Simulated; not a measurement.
# Ta3FeS6: which magnetic order is lowest

Aim: find out whether Ta3FeS6 carries moments, and which collinear order costs least.

Method: PBEsol with U = 4.5 eV on Fe d; plane-wave spin-polarised DFT, collinear, default PAW files, self-consistent single point.

Most raw output is cut from this account.

In doubt: warnings of the run leave room for a lower electronic state (step 2), so energies may not be the lowest and differences between runs may mislead.

**1. Set-up**

The structure is hexagonal, space group P6_322 (No. 182). Conventional cell: a = 5.744 Å, b = 5.744 Å, c = 11.851 Å, α = 90.00°, β = 90.00°, γ = 120.00°. Nearest to Ta lie 6 S at 2.48 Å. Nearest to Ta lie 6 S at 2.45 to 2.49 Å. Nearest to Fe lie 6 S at 2.35 Å. S has 1 Fe at 2.35 Å and 3 Ta at 2.45 to 2.49 Å nearest. Farther neighbours and most contacts between anions are not listed.

**2. Start 1: ferro ++**

The density is converged from the given moments; the state reached depends on that start.

All moments start parallel, the simplest order.

File input.yaml:

```yaml
crystal:
  lattice:
    - [5.7443696902, 0.0, 0.0]
    - [-2.8721848451, 4.9747700804, 0.0]
    - [0.0, 0.0, 11.85113972]
  atoms:
    - { symbol: Ta, position: [0.0, 0.0, 0.0] }
    - { symbol: Ta, position: [0.0, 0.0, 0.5] }
    - { symbol: Ta, position: [0.66666667, 0.33333333, 0.00470657] }
    - { symbol: Ta, position: [0.33333333, 0.66666667, 0.99529343] }
    - { symbol: Ta, position: [0.33333333, 0.66666667, 0.50470657] }
    - { symbol: Ta, position: [0.66666667, 0.33333333, 0.49529343] }
    - { symbol: Fe, position: [0.66666667, 0.33333333, 0.75], spin: 4.0 }
    - { symbol: Fe, position: [0.33333333, 0.66666667, 0.25], spin: 4.0 }
    - { symbol: S, position: [0.33651063, 0.00511828, 0.6321773] }
    - { symbol: S, position: [0.99488172, 0.33139235, 0.6321773] }
    - { symbol: S, position: [0.66860765, 0.66348937, 0.6321773] }
    - { symbol: S, position: [0.33139235, 0.99488172, 0.3678227] }
    - { symbol: S, position: [0.66348937, 0.66860765, 0.3678227] }
    - { symbol: S, position: [0.00511828, 0.33651063, 0.3678227] }
    - { symbol: S, position: [0.66348937, 0.99488172, 0.1321773] }
    - { symbol: S, position: [0.00511828, 0.66860765, 0.1321773] }
    - { symbol: S, position: [0.33139235, 0.33651063, 0.1321773] }
    - { symbol: S, position: [0.66860765, 0.00511828, 0.8678227] }
    - { symbol: S, position: [0.33651063, 0.33139235, 0.8678227] }
    - { symbol: S, position: [0.99488172, 0.66348937, 0.8678227] }
magnetization:
  spin_polarized: true
kpoints:
  mp_grid: { grid: [6, 6, 2] }
hamiltonian:
  xc: pbesol
  hubbard:
    sites: [{ species: Fe, l: d, u_eff: 4.5 }]
    projectors: ortho-atomic
scf:
  occupations: { method: fermi_dirac, width: 0.1 }
checkpoint:
  write: ground.run
  compress: false
  write_wavefunctions: false
  write_every: 100000
```

Run with:

```
$ dft run input.yaml --threads 32 --pin off --max-ram 92160MiB --backend cuda --events-out ev --progress --plain --runs-dir out --max-vram 78GiB
```

It took 32 s on 1 × NVIDIA GB200 with 32 threads of Arm Neoverse V2, shared host; peak memory 4 GiB; 7.4 min of CPU time.

Site moment by atom:

| atom | site moment (μB) |
| --- | --- |
| Ta1 | 0.00 |
| Ta2 | 0.00 |
| Ta3 | -0.02 |
| Ta4 | -0.02 |
| Ta5 | -0.02 |
| Ta6 | -0.02 |
| Fe7 | 3.14 |
| Fe8 | 3.14 |
| S9 | 0.03 |
| S10 | 0.03 |
| S11 | 0.03 |
| S12 | 0.03 |
| S13 | 0.03 |
| S14 | 0.03 |
| S15 | 0.03 |
| S16 | 0.03 |
| S17 | 0.03 |
| S18 | 0.03 |
| S19 | 0.03 |
| S20 | 0.03 |

The run ends ferromagnetic, with moments up to 3.14 μB.

**3. Start 2: antiferro q=(0,1/2,0) +−+−**

Wavevectors q are in fractions of the reciprocal vectors of the first cell as typed.

Opposed moments come next; the k mesh has the same density, so that energies compare.

To compare like with like, the orbital state of the lowest run so far is carried over.

The cell is doubled to 40 atoms to hold this order.

File input.yaml:

```yaml
crystal:
  lattice:
    - [5.7443696902, 0.0, 0.0]
    - [-5.7443696902, 9.9495401608, 0.0]
    - [0.0, 0.0, 11.85113972]
  atoms:
    - { symbol: Ta, position: [0.0, 0.0, 0.0] }
    - { symbol: Ta, position: [0.0, 0.5, 0.0] }
    - { symbol: Ta, position: [0.0, 0.0, 0.5] }
    - { symbol: Ta, position: [0.0, 0.5, 0.5] }
    - { symbol: Ta, position: [0.66666667, 0.166666665, 0.00470657] }
    - { symbol: Ta, position: [0.66666667, 0.666666665, 0.00470657] }
    - { symbol: Ta, position: [0.33333333, 0.333333335, 0.99529343] }
    - { symbol: Ta, position: [0.33333333, 0.833333335, 0.99529343] }
[... 28 atom lines left out ...]
    - { symbol: S, position: [0.33651063, 0.165696175, 0.8678227] }
    - { symbol: S, position: [0.33651063, 0.665696175, 0.8678227] }
    - { symbol: S, position: [0.99488172, 0.331744685, 0.8678227] }
    - { symbol: S, position: [0.99488172, 0.831744685, 0.8678227] }
magnetization:
  spin_polarized: true
kpoints:
  mp_grid: { grid: [6, 3, 2] }
hamiltonian:
  xc: pbesol
  hubbard:
    occupation_matrices:
      a6_more:
        matrix:
          - [0.9858, 0.0007, -0.0012, 0.0005, 0.0008]
          - [0.0007, 0.9741, -0.0008, -0.0062, -0.0028]
          - [-0.0012, -0.0008, 0.9751, 0.0028, 0.0094]
          - [0.0005, -0.0062, 0.0028, 0.9811, 0.0008]
          - [0.0008, -0.0028, 0.0094, 0.0008, 0.9821]
      a6_less:
        matrix:
          - [0.201, 0.0108, -0.0187, 0.0054, 0.0093]
          - [0.0108, 0.4157, 0.1346, -0.2258, 0.1754]
          - [-0.0187, 0.1346, 0.2601, -0.1754, 0.023]
          - [0.0054, -0.2258, -0.1754, 0.5647, -0.2736]
          - [0.0093, 0.1754, 0.023, -0.2736, 0.2483]
      a7_more:
        matrix:
          - [0.9858, -0.0007, 0.0012, 0.0005, 0.0008]
          - [-0.0007, 0.9741, -0.0008, 0.0062, 0.0028]
          - [0.0012, -0.0008, 0.9751, -0.0028, -0.0094]
          - [0.0005, 0.0062, -0.0028, 0.9811, 0.0008]
          - [0.0008, 0.0028, -0.0094, 0.0008, 0.9821]
      a7_less:
        matrix:
          - [0.201, -0.0108, 0.0187, 0.0054, 0.0093]
          - [-0.0108, 0.4156, 0.1347, 0.2256, -0.1755]
          - [0.0187, 0.1347, 0.2603, 0.1755, -0.0232]
          - [0.0054, 0.2256, 0.1755, 0.5643, -0.2738]
          - [0.0093, -0.1755, -0.0232, -0.2738, 0.2487]
    sites:
      - { site: 12, l: d, u_eff: 4.5, starting_ns: [{ spin: up, occupation_matrix: a6_more }, { spin: down, occupation_matrix: a6_less }] }
      - { site: 13, l: d, u_eff: 4.5, starting_ns: [{ spin: up, occupation_matrix: a6_less }, { spin: down, occupation_matrix: a6_more }] }
      - { site: 14, l: d, u_eff: 4.5, starting_ns: [{ spin: up, occupation_matrix: a7_more }, { spin: down, occupation_matrix: a7_less }] }
      - { site: 15, l: d, u_eff: 4.5, starting_ns: [{ spin: up, occupation_matrix: a7_less }, { spin: down, occupation_matrix: a7_more }] }
    projectors: ortho-atomic
scf:
  occupations: { method: fermi_dirac, width: 0.1 }
  lower_state_search: "off"
checkpoint:
  write: ground.run
  compress: false
  write_wavefunctions: false
  write_every: 100000
```

Elapsed: 7.2 s, on 1 × NVIDIA GB200 with 32 threads; peak memory 2.2 GiB; 66 s of CPU time.

Site moment by element, in μB:

| element | atoms | mean | spread (r.m.s.) | least | largest |
| --- | --- | --- | --- | --- | --- |
| Ta | 12 | 0.00 | 0.01 | -0.02 | 0.02 |
| Fe | 4 | 0.00 | 3.14 | -3.14 | 3.14 |
| S | 24 | 0.00 | 0.03 | -0.03 | 0.03 |

The atoms farthest from the mean of their element:

| atom | x, y, z (Å) | site moment (μB) |
| --- | --- | --- |
| Fe13 | 2.87, 1.66, 8.89 | 3.14 |
| Fe14 | 0.00, 6.63, 8.89 | -3.14 |
| Fe15 | 0.00, 3.32, 2.96 | 3.14 |
| Fe16 | -2.87, 8.29, 2.96 | -3.14 |
| S29 | 0.95, 4.95, 1.57 | 0.03 |
| S30 | -1.92, 9.92, 1.57 | -0.03 |
| S18 | -0.95, 5.00, 7.49 | -0.03 |
| S17 | 1.92, 0.03, 7.49 | 0.03 |

The run ends antiferromagnetic, with moments up to 3.14 μB, 0.677 meV an atom below the first run in free energy.

**4. Run 3 (ferro ++)**

An open shell under U can end in several orbital states, so this order is run again from the occupation matrices of the lowest run so far.

File input.yaml:

```yaml
crystal:
  lattice:
    - [5.7443696902, 0.0, 0.0]
    - [-2.8721848451, 4.9747700804, 0.0]
    - [0.0, 0.0, 11.85113972]
  atoms:
    - { symbol: Ta, position: [0.0, 0.0, 0.0] }
    - { symbol: Ta, position: [0.0, 0.0, 0.5] }
    - { symbol: Ta, position: [0.66666667, 0.33333333, 0.00470657] }
    - { symbol: Ta, position: [0.33333333, 0.66666667, 0.99529343] }
    - { symbol: Ta, position: [0.33333333, 0.66666667, 0.50470657] }
    - { symbol: Ta, position: [0.66666667, 0.33333333, 0.49529343] }
    - { symbol: Fe, position: [0.66666667, 0.33333333, 0.75], spin: 4.0 }
    - { symbol: Fe, position: [0.33333333, 0.66666667, 0.25], spin: 4.0 }
    - { symbol: S, position: [0.33651063, 0.00511828, 0.6321773] }
    - { symbol: S, position: [0.99488172, 0.33139235, 0.6321773] }
    - { symbol: S, position: [0.66860765, 0.66348937, 0.6321773] }
    - { symbol: S, position: [0.33139235, 0.99488172, 0.3678227] }
    - { symbol: S, position: [0.66348937, 0.66860765, 0.3678227] }
    - { symbol: S, position: [0.00511828, 0.33651063, 0.3678227] }
    - { symbol: S, position: [0.66348937, 0.99488172, 0.1321773] }
    - { symbol: S, position: [0.00511828, 0.66860765, 0.1321773] }
    - { symbol: S, position: [0.33139235, 0.33651063, 0.1321773] }
    - { symbol: S, position: [0.66860765, 0.00511828, 0.8678227] }
    - { symbol: S, position: [0.33651063, 0.33139235, 0.8678227] }
    - { symbol: S, position: [0.99488172, 0.66348937, 0.8678227] }
magnetization:
  spin_polarized: true
kpoints:
  mp_grid: { grid: [6, 6, 2] }
hamiltonian:
  xc: pbesol
  hubbard:
    occupation_matrices:
      a6_more:
        matrix:
          - [0.9866, 0.0008, -0.0012, 0.0005, 0.0008]
          - [0.0008, 0.9736, -0.0009, -0.0065, -0.0028]
          - [-0.0012, -0.0009, 0.9747, 0.0029, 0.0096]
          - [0.0005, -0.0065, 0.0029, 0.9809, 0.0008]
          - [0.0008, -0.0028, 0.0096, 0.0008, 0.9819]
      a6_less:
        matrix:
          - [0.2004, 0.0099, -0.0185, 0.0056, 0.0098]
          - [0.0099, 0.4149, 0.1349, -0.2242, 0.1744]
          - [-0.0185, 0.1349, 0.2618, -0.1765, 0.0222]
          - [0.0056, -0.2242, -0.1765, 0.565, -0.2737]
          - [0.0098, 0.1744, 0.0222, -0.2737, 0.2497]
      a7_more:
        matrix:
          - [0.9866, -0.0008, 0.0012, 0.0005, 0.0008]
          - [-0.0008, 0.9736, -0.0009, 0.0065, 0.0028]
          - [0.0012, -0.0009, 0.9747, -0.0029, -0.0096]
          - [0.0005, 0.0065, -0.0029, 0.981, 0.0008]
          - [0.0008, 0.0028, -0.0096, 0.0008, 0.9819]
      a7_less:
        matrix:
          - [0.2004, -0.0099, 0.0185, 0.0056, 0.0098]
          - [-0.0099, 0.4148, 0.135, 0.224, -0.1745]
          - [0.0185, 0.135, 0.2619, 0.1766, -0.0224]
          - [0.0056, 0.224, 0.1766, 0.5648, -0.2739]
          - [0.0098, -0.1745, -0.0224, -0.2739, 0.25]
    sites:
      - { site: 6, l: d, u_eff: 4.5, starting_ns: [{ spin: up, occupation_matrix: a6_more }, { spin: down, occupation_matrix: a6_less }] }
      - { site: 7, l: d, u_eff: 4.5, starting_ns: [{ spin: up, occupation_matrix: a7_more }, { spin: down, occupation_matrix: a7_less }] }
    projectors: ortho-atomic
scf:
  occupations: { method: fermi_dirac, width: 0.1 }
  lower_state_search: "off"
checkpoint:
  write: ground.run
  compress: false
  write_wavefunctions: false
  write_every: 100000
```

Run time: 5.2 s. Hardware: 1 × NVIDIA GB200 with 32 threads; peak memory 1.6 GiB; 46 s of CPU time.

Site moment by atom:

(Unchanged from step 2.)

The run ends ferromagnetic, with moments up to 3.14 μB.

It ends on the same state as the earlier run of this order.

**5. The states side by side**

Lowest of the starts tried; no proof of the ground state. Ranking, by row:

| typed order | final state | order kept | energy over the lowest (meV an atom) | energy (meV a magnetic atom) | largest moment (μB) | net moment (μB a cell) | atoms |
| --- | --- | --- | --- | --- | --- | --- | --- |
| antiferro q=(0,1/2,0) +-+- | antiferromagnetic | yes | 0 | 0 | 3.141 | 0 | 40 |
| ferro ++ | ferromagnetic | yes | 0.677 | 6.77 | 3.144 | 6.869 | 20 |

**6. Outcome**

```yaml
lowest_state_found: antiferromagnetic (typed antiferro q=(0,1/2,0) +−+−)
largest_site_moment_in_that_state: 3.14 μB
net_moment_a_cell_in_that_state: 0 μB
next_state: ferromagnetic, 6.77 meV a magnetic atom higher
```

Of the runs that finished, the antiferromagnetic state from the start «antiferro q=(0,1/2,0) +−+−» lies lowest, with moments up to 3.14 μB, 6.8 meV a magnetic atom below the next, a ferromagnetic state. The moments on Fe change by no more than 1 % between the orders, so they keep their size. A coupling run on the lowest state with moments reads a negative rotation (-17 meV a cell at q = (-0.50, 0.00, 0.00) of its cell, a point of a coarse mesh), so another order, collinear or not, may lie lower; for orders in the ranking the self-consistent energies outweigh this reading. These are free energies at a smearing of 0.1 eV; extrapolated to zero width the step to the next state is 2.99 meV a magnetic atom.

Caveats: Only free energies at a smearing of 0.1 eV are compared; with states at the Fermi level the differences shift at zero width. Only 2 distinct collinear end states were compared; further patterns, canted and longer-period orders are not in the ranking. The cell is a computed entry of a database, at its computed volume; whether it is the phase that this substance takes at low temperature was not checked, so the results belong to this structure alone. The program's own search for lower states was off in the run that this rests on. This state has no gap, for one spin at least. Whether the real crystal is a metal was not checked: correlation or a distortion that this level or cell lacks can open a gap in such compounds, and a U can create order in a metal.

[Logs and program files are shortened in this print: banners, set-up blocks, solver, clock and traceback lines can be left out without a mark of their own.]

[Logs are printed without paths, hosts, clocks, repeated set-up lines and the standing remarks that a program may print on its own settings, such as how far it seeks lower states.]

[Hosts, paths, dates, database ids (printed as entryN), source tags and the programs' standing remarks are cut or masked in the printed files.]

[Where a cell is said to come from a database of computed structures, the database is the Materials Project.]
